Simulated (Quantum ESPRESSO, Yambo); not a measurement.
Two runs on Si3N4 (Fd-3m).

Symmetry: Fd-3m, No. 227, cubic system. Conventional cell: a = 7.787 Å, b = 7.787 Å, c = 7.787 Å, α = 90.00°, β = 90.00°, γ = 90.00°. Si has 6 N at 1.89 Å nearest. Nearest to Si lie 4 N at 1.79 Å. Nearest to N lie 4 Si at 1.79 to 1.89 Å. Farther neighbours and most contacts between anions are not listed.

```
Si N
1.0
     0.00000    3.89372    3.89372
     3.89372    0.00000    3.89372
     3.89372    3.89372    0.00000
Si N
6 8
Direct
  0.12500 0.12500 0.62500
  0.12500 0.62500 0.12500
  0.62500 0.12500 0.12500
  0.12500 0.12500 0.12500
  0.75000 0.75000 0.75000
  0.50000 0.50000 0.50000
  0.36756 0.36756 0.36756
  0.35269 0.88244 0.88244
  0.88244 0.88244 0.35269
  0.88244 0.35269 0.88244
  0.36756 0.36756 0.89731
  0.36756 0.89731 0.36756
  0.88244 0.88244 0.88244
  0.89731 0.36756 0.36756
```

The cell and positions are those that the Materials Project relaxed with its own functionals (PBE, PBE+U or r2SCAN), kept fixed. This is not the form that Si3N4 usually takes at ambient conditions.

The first (Yambo, G0W0 on PBE, norm-conserving files, 4×4×4 mesh, 206 bands, screening to 122.5 eV, Godby-Needs plasmon pole) moved the gap on the mesh from 3.40 eV to 4.36 eV.

Q: What gap does the second give (Yambo, evGW on PBE, norm-conserving files, 4×4×4 mesh, 206 bands, screening to 122.5 eV, Godby-Needs plasmon pole, carried to self-consistency)?

4.90 eV, that is +0.55 eV from the first. Updating W too weakens the screening and widens the gap further.

Wall times in the study that this comes from, which may hold more runs than are used here (PBE, Si3N4, 14 atoms, k-mesh 4×4×4, cutoff 72 Ry), on shared hosts:

| program | run | bands | hardware | runs | wall time |
| --- | --- | --- | --- | --- | --- |
| Quantum ESPRESSO's pw.x | SCF | – | 16 MPI ranks of Arm Neoverse V2 | 1 | 9.2 s |
| Quantum ESPRESSO's pw.x | states at fixed density | 206 | 16 MPI ranks of Arm Neoverse V2 | 1 | 17 s |

Each time is that of one step. Some steps read the files of earlier runs, which need not all be listed here.

[Paths, hosts, dates, memory and timing lines, banners, echoed tables and standing remarks are left out of the program output.]

[Logs are printed without paths, hosts, clocks, repeated set-up lines and the standing remarks that a program may print on its own settings, such as how far it seeks lower states.]

[Runs of the session that timed out or met a known fault of the program may be left out.]

[Hosts, paths, dates, database ids (printed as entryN), source tags and the programs' standing remarks are cut or masked in the printed files.]

[This study's Quantum ESPRESSO runs used version 7.5.]
